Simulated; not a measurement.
Records of electronic-structure calculations.

**I-4 (COD entry) Al2CdS4, size series (168 atoms): cost and accuracy of settings**

The cell holds 168 atoms: 48 Al, 24 Cd and 96 S. Cell: a = 11.128 Å, b = 11.128 Å, c = 30.960 Å, α = 90.0°, β = 90.0°, γ = 90.0°. It derives from Al2CdS4 (I-4, COD entry), repeated 2×2×3. I-4 (COD entry) Al2CdS4 (cell 5.564, 5.564, 10.32, 90, 90, 90), 2 x 2 x 3 conventional cells; every coordinate displaced by a Gaussian of 0.08 A.

* method: Kohn-Sham DFT, PBE, PAW (set soft_2), plane waves (and 3 further levels or steps)
* program: unnamed code
* settings of one run: cutoff 420 eV, 1×1×1 k-mesh, Gaussian occupations, smearing width 0.05 eV
* cost: 7 runs, 11 min in all on 8 threads of Arm Neoverse V1, shared host (the runs of this entry)
* notes: One k-point samples the zone, so gaps and level spacings can miss the band edges. At 168 atoms the run with support functions medium takes roughly 1.8 times the time of plane waves (whose run also made extra analyses, so the like-for-like ratio is larger), in 13 SCF cycles against 9.
* free energy per atom: -1849.0662 eV/atom
* density: 3.063 g/cm³
* pressure: 1.235 GPa
* r.m.s. force component: 1.173 eV/Å
* spacing of highest filled and lowest empty level: 2.017 eV
* wall time of the 7 DFT runs: 11 min

Tightening the reference moves its forces by 0.006 % with a cutoff of 500 eV, within the tolerance. No finished run tests a denser k-mesh on its own, so convergence there is open. Of the other numerical variants, support functions medium (0.026 %) and cutoff 350 eV (0.11 %) stay within 1 % of the reference; basis.ecutwfc = "14.7 Ry" and scf.algorithm = "density_mixing" (7.0 %) lies over 1 %. Among the changes of functional, dispersion, potentials or spin set against this reference, functional PBEsol moves the forces most, by 81 meV/Å r.m.s. (6.9 %).

[Hosts, paths, dates, database ids (printed as entryN), source tags and the programs' standing remarks are cut or masked in the printed files.]
